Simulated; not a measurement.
## SiC (Moissanite 3C, F-43m): energy less the reference against volume, fitted and tested on a withheld row

System: SiC (Moissanite 3C, F-43m), 1 C and 1 Si in the cell. From the study “SiC (Moissanite 3C, F-43m): zone-centre modes under pressure”.

Method: DFT PBE, scalar-relativistic, plane waves, PAW; PAW set soft_1. Settings shared by all rows: cutoff 420 eV. Only the zone centre was solved, so an instability at another wavevector cannot show here.

Each row is one cell with its response, relaxed at fixed volume as far as symmetry leaves anything free; energies are extrapolated to zero smearing, and E0 is that at rest; shape and atoms are relaxed in each cell where symmetry leaves them free.

The table, with one value held back:

| volume (Å³/atom) | energy less the reference (meV/atom) |
| --- | --- |
| 9.4513 | 82.85 |
| 9.6613 | ? |
| 9.8713 | 27.81 |
| 10.081 | 11.94 |
| 10.291 | 2.88 |
| 10.396 | 0.70 |
| 10.501 | 0.00 |
| 10.711 | 2.69 |
| 10.921 | 10.46 |
| 11.131 | 22.82 |

**Question.** What energy less the reference should the row at volume = 9.6613 Å³/atom hold? Fit a suitable law to the other rows.

**Law.** Energy against volume follows the Birch–Murnaghan form, which is a polynomial in the Eulerian strain: third order, a cubic in t = (V/10.396)^(−2/3) − 1. In symbols, E = c0 + c1 t + c2 t² + c3 t³, with energy less the reference in meV/atom.

**Fit.** Least squares on 9 rows gives c0 = 0.70587, c1 = 213.281, c2 = 15910.5 and c3 = -887.908.

| volume (Å³/atom) | t | computed | fit | computed − fit |
| --- | --- | --- | --- | --- |
| 9.4513 | 0.065573 | 82.85 | 82.853 | -0.003 |
| 9.8713 | 0.035129 | 27.81 | 27.794 | 0.016 |
| 10.081 | 0.020724 | 11.94 | 11.952 | -0.012 |
| 10.291 | 0.0067905 | 2.88 | 2.888 | -0.008 |
| 10.396 | 0 | 0.70 | 0.706 | -0.006 |
| 10.501 | -0.0066772 | 0.00 | -0.009 | 0.009 |
| 10.711 | -0.019703 | 2.69 | 2.687 | 0.003 |
| 10.921 | -0.032311 | 10.46 | 10.455 | 0.005 |
| 11.131 | -0.04452 | 22.82 | 22.825 | -0.005 |

The slope vanishes at t = -0.006699, so the minimum lies at V = 10.396 × (1 + t)^(−3/2) = 10.5 Å³/atom. There B = V d²E/dV² = (4/9)(1 + t)² (d²E/dt²) / V = 213 GPa.

**Prediction.** At volume = 9.6613 Å³/atom, t = 0.050075, so the law predicts 51.171 meV/atom. The computed value is 51.19 meV/atom, 0.019 above the prediction. The row lies between fitted rows, so this is an interpolation. The miss is 2.3 times the rms residual of the fit, 0.008.

Measured cost of this study's runs, whether or not they are used above (PBE, SiC, 2 atoms, cutoff 420 eV), all on 4 threads of Intel Xeon at 2.60GHz (Ice Lake), shared host:

| run | k-mesh | runs | wall time |
| --- | --- | --- | --- |
| cell relaxation | 10×10×10 | 1 | 2.1 s |
| cell relaxation | 12×12×12 | 1 | 0.91 s |
| DFPT phonons and Raman tensors | 12×12×12 | 1 | 29 s |
| SCF | 12×12×12 | 9 | 0.45 to 0.53 s each |
| DFPT phonons | 12×12×12 | 9 | 8 to 9.3 s each |

[Hosts, paths, dates, database ids (printed as entryN), source tags and the programs' standing remarks are cut or masked in the printed files.]
